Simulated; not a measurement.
# Quasiparticle gap of SnS2 (P6_3mc)

How far does one-shot GW move the LDA gap of SnS2 (P6_3mc)?

Main program and level: unnamed code; LDA, then G0W0 on it, plane waves, PAW.

This is a report of a sequence of runs, with most program output left out.

In doubt: masses and optical values from hybrid runs of this build are listed as unsure (in some of the runs), which bears on the screening that GW takes from such a start.

**1. Starting point**

It takes space group P6_3mc (No. 186, hexagonal). Conventional cell: a = 3.676 Å, b = 3.676 Å, c = 12.339 Å, α = 90.00°, β = 90.00°, γ = 120.00°. Nearest to Sn lie 6 S at 2.58 Å. Nearest to S lie 3 Sn at 2.58 Å. S has 3 Sn at 2.58 Å nearest. Farther neighbours and most contacts between anions are not listed.

The cell and positions are those that the Materials Project relaxed with its own functionals (PBE, PBE+U or r2SCAN), kept fixed. This is not the form that SnS2 usually takes at ambient conditions.

The logs state that the PAW files were generated under PBE.

**2. Bands along the symmetry lines**

Levels along a band path and on the mesh show where this functional puts the band edges.

This step: DFT, LDA, plane waves, PAW; PAW set soft_1.

input.yaml

```yaml
crystal:
  lattice:
    - [3.6758468805, 0.0, 0.0]
    - [-1.8379234402, 3.1833767789, 0.0]
    - [0.0, 0.0, 12.33894862]
  atoms:
    - { symbol: Sn, position: [0.33333333, 0.66666667, 0.62501007] }
    - { symbol: Sn, position: [0.66666667, 0.33333333, 0.12501007] }
    - { symbol: S, position: [0.66666667, 0.33333333, 0.74340412] }
    - { symbol: S, position: [0.33333333, 0.66666667, 0.24340412] }
    - { symbol: S, position: [0.0, 0.0, 0.00658781] }
    - { symbol: S, position: [0.0, 0.0, 0.50658781] }
kpoints:
  mp_grid: { grid: [12, 12, 2] }
  band_path:
    path:
      - [[0.0, 0.0, 0.0], [0.5, 0.0, 0.0], [0.33333333, 0.33333333, 0.0], [0.0, 0.0, 0.0], [0.0, 0.0, 0.5], [0.5, 0.0, 0.5], [0.33333333, 0.33333333, 0.5], [0.0, 0.0, 0.5]]
      - [[0.5, 0.0, 0.5], [0.5, 0.0, 0.0]]
      - [[0.33333333, 0.33333333, 0.5], [0.33333333, 0.33333333, 0.0]]
    npoints: 10
hamiltonian:
  xc: lda
  pseudopotentials: { kind: paw, paw: { folder: soft_1 }, xc_functional: pbe }
scf:
  occupations: { method: fermi_dirac, width: 0.02 }
  n_extra_bands: 6
output:
  eigenvalues: true
  write_density: true
  write_potential: true
  elf: true
  volumetric_format: npy
```

Command:

```sh
> dft run input.yaml --threads 4 --pin off --max-ram 138240MiB --backend cuda --events-out ev --progress --plain --runs-dir out --devices 1 --max-vram 26GiB
```

It took 4.4 s on 1 × NVIDIA H100 80GB HBM3 (shared by 3 runs) with 4 threads of AMD EPYC 7R13 (Zen 3), shared host; peak memory 0.96 GiB; 5.5 s of CPU time.

Numbers from this step:

```yaml
filled_bands: 26
gap: 1.214 eV
valence_top_at: k = (0.133, 0.133, 0.000)
conduction_bottom_at: M
least_direct_gap: 1.438 eV
```

Over mesh and path the gap is 1.214 eV, from k = (0.133, 0.133, 0.000) to k = (0.500, 0.000, 0.000). The least direct gap found is 1.438 eV, at k = (0.500, 0.000, 0.000). On the 12×12×2 mesh alone the same run gives 1.229 eV, so that mesh misses an edge of LDA: 1.229 − 1.214 = +0.015 eV.

The electronic bands at the labelled points (eV, zero at the top of the highest nominally filled band):

```
    point  band 23  band 24  band 25  band 26  band 27  band 28  band 29  band 30
        Γ    -0.23    -0.15    -0.15    -0.07     1.75     2.77     3.49     3.57
  halfway    -1.12    -0.22    -0.10    -0.06     2.27     2.51     4.47     4.98
        M    -0.73    -0.43    -0.31    -0.22     1.21     1.52     4.39     4.67
  halfway    -0.95    -0.84    -0.42    -0.36     2.10     2.26     5.39     5.61
        K    -1.05    -0.73    -0.73    -0.33     2.59     2.59     5.45     5.87
  halfway    -1.00    -0.71    -0.67    -0.02     2.61     2.82     5.26     5.44
        Γ    -0.23    -0.15    -0.15    -0.07     1.75     2.77     3.49     3.57
  halfway    -0.21    -0.21    -0.16    -0.16     1.97     2.66     3.51     3.56
        A    -0.19    -0.19    -0.19    -0.19     2.36     2.36     3.53     3.53
  halfway    -0.49    -0.49    -0.14    -0.14     2.39     2.39     4.73     4.73
        L    -0.61    -0.61    -0.33    -0.33     1.44     1.44     4.48     4.48
  halfway    -0.86    -0.86    -0.46    -0.46     2.20     2.20     5.50     5.50
        H    -0.69    -0.69    -0.69    -0.69     2.52     2.52     6.00     6.00
  halfway    -1.00    -1.00    -0.20    -0.20     2.72     2.72     5.25     5.25
        A    -0.19    -0.19    -0.19    -0.19     2.36     2.36     3.53     3.53
jump to L    -0.61    -0.61    -0.33    -0.33     1.44     1.44     4.48     4.48
  halfway    -0.72    -0.41    -0.40    -0.25     1.29     1.51     4.41     4.60
        M    -0.73    -0.43    -0.31    -0.22     1.21     1.52     4.39     4.67
jump to H    -0.69    -0.69    -0.69    -0.69     2.52     2.52     6.00     6.00
  halfway    -0.94    -0.71    -0.71    -0.44     2.55     2.55     5.63     5.93
        K    -1.05    -0.73    -0.73    -0.33     2.59     2.59     5.45     5.87
```

ELF in the ac plane at fractional y = 0.333, with atoms of Sn and S within 0.2 Å of it. It is the smooth field of the valence electrons, not physical close to the nuclei.

Values, 24 rows by 14 columns, each cell a mean:
```
0.61 0.70 0.74 0.73 0.66 0.50 0.27 0.12 0.06 0.05 0.05 0.10 0.22 0.41
0.39 0.52 0.58 0.55 0.44 0.26 0.10 0.04 0.02 0.01 0.02 0.03 0.08 0.19
0.06 0.10 0.13 0.11 0.07 0.04 0.04 0.07 0.13 0.17 0.15 0.10 0.05 0.04
0.10 0.03 0.02 0.02 0.07 0.21 0.44 0.63 0.75 0.79 0.78 0.68 0.52 0.31
0.40 0.13 0.04 0.07 0.28 0.61 0.82 0.88 0.91 0.90 0.91 0.90 0.85 0.73
0.55 0.23 0.08 0.14 0.42 0.72 0.84 0.76 0.42 0.22 0.29 0.66 0.84 0.80
0.54 0.28 0.16 0.21 0.43 0.70 0.82 0.74 0.38 0.16 0.24 0.63 0.82 0.78
0.36 0.25 0.21 0.23 0.31 0.49 0.67 0.76 0.76 0.73 0.75 0.77 0.72 0.58
0.24 0.24 0.24 0.24 0.24 0.25 0.31 0.38 0.44 0.46 0.45 0.40 0.33 0.27
0.29 0.32 0.33 0.32 0.30 0.24 0.16 0.11 0.08 0.08 0.08 0.09 0.14 0.21
0.52 0.61 0.64 0.62 0.56 0.42 0.23 0.10 0.04 0.02 0.03 0.07 0.18 0.34
0.65 0.75 0.79 0.77 0.70 0.54 0.29 0.12 0.04 0.02 0.03 0.09 0.23 0.43
0.61 0.71 0.75 0.74 0.67 0.50 0.26 0.10 0.03 0.02 0.02 0.07 0.20 0.40
0.38 0.47 0.52 0.49 0.42 0.28 0.13 0.05 0.02 0.01 0.01 0.04 0.10 0.22
0.05 0.07 0.07 0.07 0.06 0.04 0.02 0.01 0.01 0.00 0.01 0.01 0.02 0.03
0.13 0.18 0.20 0.19 0.16 0.10 0.05 0.02 0.01 0.01 0.01 0.01 0.03 0.07
0.50 0.60 0.65 0.62 0.54 0.39 0.20 0.09 0.03 0.02 0.02 0.05 0.13 0.29
0.64 0.72 0.74 0.73 0.67 0.53 0.33 0.19 0.11 0.09 0.09 0.14 0.25 0.45
0.62 0.67 0.69 0.68 0.64 0.53 0.37 0.27 0.22 0.21 0.21 0.23 0.31 0.46
0.40 0.44 0.44 0.44 0.43 0.36 0.28 0.24 0.18 0.15 0.16 0.22 0.26 0.31
0.23 0.20 0.16 0.18 0.22 0.25 0.23 0.12 0.02 0.00 0.01 0.07 0.20 0.25
0.28 0.26 0.24 0.25 0.27 0.26 0.25 0.16 0.06 0.03 0.04 0.12 0.22 0.26
0.51 0.56 0.57 0.57 0.54 0.43 0.31 0.26 0.23 0.22 0.22 0.25 0.29 0.38
0.64 0.70 0.72 0.72 0.68 0.56 0.37 0.24 0.18 0.17 0.18 0.22 0.32 0.48
```
Columns run along a (3.7 Å), rows up along c (12.3 Å). Atoms in or near the plane, at fractional coordinates: Sn at (0.67, 0.13), S at (0.67, 0.74).

Electrostatic potential energy in the ac plane at fractional y = 0.333, with atoms of Sn and S within 0.2 Å of it. With pseudopotentials it is smooth inside the atoms' cores, unlike the true potential.

Values in eV, 24 rows by 14 columns, each cell a mean:
```
  9   7   7   7   8   9  10  10  10  10  10  10  10  10
 11  10  10  10  11  11  11  12  12  12  12  12  11  11
 12  12  12  12  12  12  12  12  12  12  12  12  12  12
 12  12  12  12  12  12  11  10   9   9   9  10  11  11
 11  11  11  11  11   9   6  -1 -10 -13 -12  -4   4   8
  8  10  10  10   9   6  -6 -22 -26 -26 -26 -25 -14   2
  7   8   8   8   8   5  -6 -22 -26 -26 -26 -25 -13   2
  5   4   3   3   4   5   4  -1  -9 -12 -11  -4   3   5
  2  -2  -4  -3   0   4   6   7   7   7   7   7   7   5
  3   0  -2  -1   1   4   7   8   9   9   9   9   8   6
  6   4   3   4   5   7   8   9  10  10  10  10   9   8
  7   5   4   4   6   8   9  10  11  11  11  10  10   9
  9   7   7   7   8   9  10  11  11  11  11  11  11  10
 11  11  10  10  11  11  11  12  12  12  12  12  12  11
 12  12  12  12  12  12  12  12  12  12  12  12  12  12
 12  12  11  12  12  12  12  12  12  12  12  12  12  12
 10  10   9   9  10  11  11  11  11  11  11  11  11  11
  8   6   5   5   7   8   9   9   9   9   9   9   9   9
  7   6   5   5   6   7   6   4   1   0   0   3   5   7
  6   7   8   7   6   3  -6 -17 -20 -18 -19 -19 -10   0
  4   7   8   8   5  -2 -19 -18   4  10   9 -10 -22 -10
  4   7   8   8   6  -1 -16 -21  -6   2  -1 -17 -20  -7
  6   7   7   7   7   5   1  -7 -14 -17 -16 -10  -2   4
  7   5   4   5   6   8   8   7   6   5   5   6   7   8
```
Columns run along a (3.7 Å; values clipped at the 3rd and 97th percentile), rows up along c (12.3 Å). Atoms in or near the plane, at fractional coordinates: Sn at (0.67, 0.13), S at (0.67, 0.74).

**3. One-shot GW**

G0W0 replaces the xc potential by a self-energy built once from the orbitals of the start. Levels are corrected in the window of bands that the input names, at points of the mesh.

This step: G0W0 on LDA, plane waves, PAW; PAW set soft_1.

input.yaml, the sections that differ from step 2:

```yaml
kpoints:
  mp_grid: { grid: [6, 6, 2] }
scf:
  occupations: { method: fixed }
gw:
  n_empty_bands: 1069
  ecut_chi: 220.0
  qp_bands: [v2, c2]
  qp_kpoints: band_edges
  screening: { model: contour_deformation }
# crystal, hamiltonian: as in step 2
# output: removed
```

Wall time 76 s (1 × NVIDIA H100 80GB HBM3 (shared by 3 runs) with 4 threads); peak memory 4.2 GiB.

Numbers from this step:

```
bands summed                                    : 1095
RPA ε∞ on this mesh (eigenvalues)               : 5.082, 8.583, 8.583
plane waves in the screening matrix             : 1091
q-points in the mesh                            : 72
G0W0 gap over the corrected points              : 2.169 eV
k of the valence top                            : 0, 0.1667, 0
k of the conduction bottom                      : 0, -0.5, 0
starting gap on the mesh                        : 1.229 eV
Z at the valence top                            : 0.7315
Z at the conduction bottom                      : 0.7700
least direct G0W0 gap over the corrected points : 2.386 eV
```

Over 13 of 14 irreducible mesh points the G0W0 gap is 2.169 eV, from k = (0.000, 0.167, 0.000) to k = (0.000, -0.500, 0.000). The LDA gap of this run on the mesh is 1.229 eV. Other states bound it: the two that bound the G0W0 gap lie 1.235 eV apart in LDA, so state for state the correction is 2.169 − 1.235 = +0.934 eV, while gap against gap it is 2.169 − 1.229 = +0.940 eV. The start of this run differs from the step before in mesh (12×12×2 and 6×6×2).

Labels follow the order of the start: v1 is the top filled band, c1 the lowest empty one; levels that stay degenerate share a row, the window can cut a multiplet, doubted levels are not marked in this list, bands outside the window were not corrected, and the list may be a part of the corrected levels. The levels before and after the correction (eV, zero at the valence-band top of each column):

```
           conduction bottom  valence top
Kohn-Sham               1.23         0.00
     G0W0               2.17         0.00
```

```
                    level  occupation  energy (eV)
Kohn-Sham  (0 0.167 0) v2           2       -0.048
Kohn-Sham  (0 0.167 0) v1           2       -0.005
Kohn-Sham  (0 0.167 0) c1           0        2.706
Kohn-Sham  (0 0.167 0) c2           0        2.826
Kohn-Sham   (0 -0.5 0) v2           2       -0.290
Kohn-Sham   (0 -0.5 0) v1           2       -0.207
Kohn-Sham   (0 -0.5 0) c1           0        1.229
Kohn-Sham   (0 -0.5 0) c2           0        1.532
     G0W0  (0 0.167 0) v2           2       -0.127
     G0W0  (0 0.167 0) v1           2        0.000
     G0W0  (0 0.167 0) c1           0        3.675
     G0W0  (0 0.167 0) c2           0        3.806
     G0W0   (0 -0.5 0) v2           2       -0.358
     G0W0   (0 -0.5 0) v1           2       -0.217
     G0W0   (0 -0.5 0) c1           0        2.169
     G0W0   (0 -0.5 0) c2           0        2.488
```

The parts of the quasiparticle energy for the two states that bound the G0W0 gap, in eV on the run's own scale (QP = start + Σx + Σc − Vxc, with Σc at the quasiparticle energy):

```
             edge                       k  band  start       Σx      Σc      Vxc      Z     QP
      valence top   (0.000, 0.167, 0.000)    26  5.393  −18.253   1.558  −16.106  0.732  4.804
conduction bottom  (0.000, -0.500, 0.000)    27  6.627  −10.408  −3.509  −14.262  0.770  6.973
```

**4. Spin-orbit coupling in LDA**

This run has two-component orbitals with spin-orbit coupling.

This step: DFT, LDA with spin-orbit coupling, plane waves, PAW; PAW set soft_1.

input.yaml

```yaml
crystal:
  lattice:
    - [3.6758468805, 0.0, 0.0]
    - [-1.8379234402, 3.1833767789, 0.0]
    - [0.0, 0.0, 12.33894862]
  atoms:
    - { symbol: Sn, position: [0.33333333, 0.66666667, 0.62501007] }
    - { symbol: Sn, position: [0.66666667, 0.33333333, 0.12501007] }
    - { symbol: S, position: [0.66666667, 0.33333333, 0.74340412] }
    - { symbol: S, position: [0.33333333, 0.66666667, 0.24340412] }
    - { symbol: S, position: [0.0, 0.0, 0.00658781] }
    - { symbol: S, position: [0.0, 0.0, 0.50658781] }
kpoints:
  mp_grid: { grid: [12, 12, 2] }
  band_path:
    path:
      - [0.0, 0.0, 0.0]
      - [0.5, 0.0, 0.0]
      - [0.33333333, 0.33333333, 0.0]
      - [0.0, 0.0, 0.5]
      - [0.5, 0.0, 0.5]
      - [0.33333333, 0.33333333, 0.5]
      - [0.133333332, 0.133333332, 0.0]
    npoints: 1
hamiltonian:
  xc: lda
  pseudopotentials: { kind: paw_fr, paw: { folder: soft_1 }, xc_functional: pbe }
scf:
  occupations: { method: fermi_dirac, width: 0.02 }
  n_extra_bands: 12
magnetization:
  noncollinear: true
  spin_orbit: true
output:
  eigenvalues: true
  write_density: true
  write_potential: true
  elf: true
  volumetric_format: npy
```

It took 8.5 s on 1 × NVIDIA H100 80GB HBM3 (shared by 3 runs) with 4 threads; peak memory 1.1 GiB; 11 s of CPU time.

Numbers from this step:

- gap: 1.217 eV
- valence top at: k = (0.133, 0.133, 0.000)
- conduction bottom at: M
- least direct gap: 1.437 eV

Over mesh and listed points the gap is 1.217 eV, from k = (0.133, 0.133, 0.000) to k = (0.500, 0.000, 0.000). The least direct gap found is 1.437 eV, at k = (0.500, 0.000, 0.000). On the 12×12×2 mesh alone the same run gives 1.228 eV, so that mesh misses an edge of LDA+SOC: 1.228 − 1.217 = +0.011 eV. LDA+SOC against LDA: 1.217 − 1.214 = +0.003 eV, with the same mesh, set of files (read in its fully relativistic form for the spin-orbit run) and cutoff, and both edges at the same k points. The spin-orbit run sees mesh and listed points alone, so its gap is an upper bound: the coupling can move an edge off these points, the more so as this crystal has no centre of inversion, and the change over the zone, its sign included where it is small, is not known.

**5. Side by side**

Each gap is the least one over the points named; times are wall times on shared hosts, not benchmarks. A G0W0 time includes the run's own self-consistent start. Runs with listed points see these and the mesh alone, so an edge that moves elsewhere is missed. Rows marked * are further runs, not shown as steps, whose inputs differ from the G0W0 step on the same start in the columns given; solver thresholds can differ too. Symmetry makes (0.500, 0.000, 0.000) and (0.000, -0.500, 0.000) one point.

```
    level     mesh       files, cutoff    bands summed, screening                            points  gap (eV)            valence top       conduction bottom  least direct gap (eV)   time
      LDA  12×12×2  soft_1 PAW, 420 eV                          -                     mesh and path     1.214  (0.133, 0.133, 0.000)   (0.500, 0.000, 0.000)                  1.438  4.4 s
  LDA+SOC  12×12×2  soft_1 PAW, 420 eV                          -            mesh and listed points     1.217  (0.133, 0.133, 0.000)   (0.500, 0.000, 0.000)                  1.437  8.5 s
G0W0@LDA*    6×6×2  soft_1 PAW, 420 eV                 201, 66 eV  13 of 14 irreducible mesh points     2.101  (0.000, 0.167, 0.000)  (0.000, -0.500, 0.000)                  2.337   18 s
G0W0@LDA*    6×6×2  soft_1 PAW, 420 eV                523, 132 eV  13 of 14 irreducible mesh points     2.150  (0.000, 0.167, 0.000)  (0.000, -0.500, 0.000)                  2.373   30 s
 G0W0@LDA    6×6×2  soft_1 PAW, 420 eV               1095, 220 eV  13 of 14 irreducible mesh points     2.169  (0.000, 0.167, 0.000)  (0.000, -0.500, 0.000)                  2.386   76 s
G0W0@LDA*    6×6×2  soft_1 PAW, 420 eV  523, 132 eV, plasmon pole  13 of 14 irreducible mesh points     2.192  (0.000, 0.167, 0.000)  (0.000, -0.500, 0.000)                  2.424   44 s
```

**6. What came out**

```
LDA gap over mesh and path                         : 1.214 eV, from k = (0.133, 0.133, 0.000) to k = (0.500, 0.000, 0.000)
G0W0@LDA gap over 13 of 14 irreducible mesh points : 2.169 eV, from k = (0.000, 0.167, 0.000) to k = (0.000, -0.500, 0.000)
LDA+SOC gap over mesh and listed points            : 1.217 eV
estimated limit in bands and cutoff, on this mesh  : 2.186 eV
GW settings                                        : 6×6×2 mesh, 1069 empty bands, screening to 220 eV, PAW set soft_1 files
known limits                                       : finite bands, screening cutoff and k mesh; no spin-orbit coupling in G0W0
```

**Reading.** Over 13 of 14 irreducible mesh points the G0W0 gap is 2.169 eV, from k = (0.000, 0.167, 0.000) to k = (0.000, -0.500, 0.000). The LDA gap of this run on the mesh is 1.229 eV. Other states bound it: the two that bound the G0W0 gap lie 1.235 eV apart in LDA, so state for state the correction is 2.169 − 1.235 = +0.934 eV, while gap against gap it is 2.169 − 1.229 = +0.940 eV. The valence state moves by 4.804 − 5.393 = −0.589 eV and the conduction state by 6.973 − 6.627 = +0.346 eV, on the run's own scale; with 201 bands the edge states move by −0.072 and +0.794 eV, so the split between the edges depends on the bands and cutoff. Over mesh and path, LDA puts the valence top at k = (0.133, 0.133, 0.000), where no G0W0 correction was computed. The G0W0 gap over the whole zone is therefore not known from this run; at its settings it can only be equal to or under the 2.169 eV found, and no correction is carried over from another point. For the start itself the gap is 1.214 eV over mesh and path and 1.229 eV on the mesh of the G0W0 run, in runs that differ in mesh (12×12×2 and 6×6×2). From 201 bands and 66 eV to 1095 bands and 220 eV the gap moves by 2.169 − 2.101 = +0.068 eV (rung by rung 2.101, 2.150, 2.169 eV); bands and screening cutoff rise together, so their parts are not told apart. A line in one over the bands through the two highest rungs gives 2.169 + (2.169 − 2.150) × 523 / (1095 − 523) = 2.186 eV, and through the pair below 2.150 + (2.150 − 2.101) × 201 / (523 − 201) = 2.181 eV. The two agree within 0.03 eV and the same two states bound the gap in each rung, so 2.186 eV is taken as an estimate of the limit on this mesh. With the plasmon pole model in place of the contour deformation model and all else as in the G0W0@LDA row with 523 bands, the gap differs by 2.192 − 2.150 = +0.042 eV. G0W0 on other starts in this series, not shown as steps and not all at these settings: 2.658 eV on HSE06 (6×6×2, soft_1 PAW, 523 bands, 132 eV) and 2.832 eV on PBE0 (6×6×2, soft_1 PAW, 523 bands, 132 eV). LDA+SOC against LDA: 1.217 − 1.214 = +0.003 eV, with the same mesh, set of files (read in its fully relativistic form for the spin-orbit run) and cutoff, and both edges at the same k points. The spin-orbit run sees mesh and listed points alone, so its gap is an upper bound: the coupling can move an edge off these points, the more so as this crystal has no centre of inversion, and the change over the zone, its sign included where it is small, is not known. What spin-orbit coupling does to the G0W0 levels was not computed, so no sum with the G0W0 gap is formed. The G0W0 runs are scalar-relativistic. No pair of G0W0 runs that differ in the mesh alone is shown (6×6×2 is a supercell whose nearest images lie 22 Å apart), so the error from the mesh is not known here. G0W0@LDA runs of this series with other atomic data on the same mesh, not shown as steps, give 2.151 eV (hard PAW, 640 eV, 531 bands, screening to 132 eV; the table's row with the same empty bands and screening cutoff has 2.150 eV); where bands and cutoffs differ too, the part of the files is not isolated.

[Paths, hosts, dates, memory and timing lines, banners, echoed tables and standing remarks are left out of the program output.]

[Logs are printed without paths, hosts, clocks, repeated set-up lines and the standing remarks that a program may print on its own settings, such as how far it seeks lower states.]

[Runs of the session that timed out or met a known fault of the program may be left out.]

[Cells called generated may have been cut or substituted from an entry of the Crystallography Open Database or the Materials Project.]

[Hosts, paths, dates, database ids (printed as entryN), source tags and the programs' standing remarks are cut or masked in the printed files.]

[Where an RPA ε∞ is given, it is that of the G0W0 mesh and is not shown converged in it. Names of k-points follow the symmetry that the program found, which can be lower than the space group named. Band edges on a path are those of the sampled points; other points can move an edge, and change direct to indirect where valleys lie close.]

[Hybrid gaps are those of their k-mesh and are not shown converged in it.]
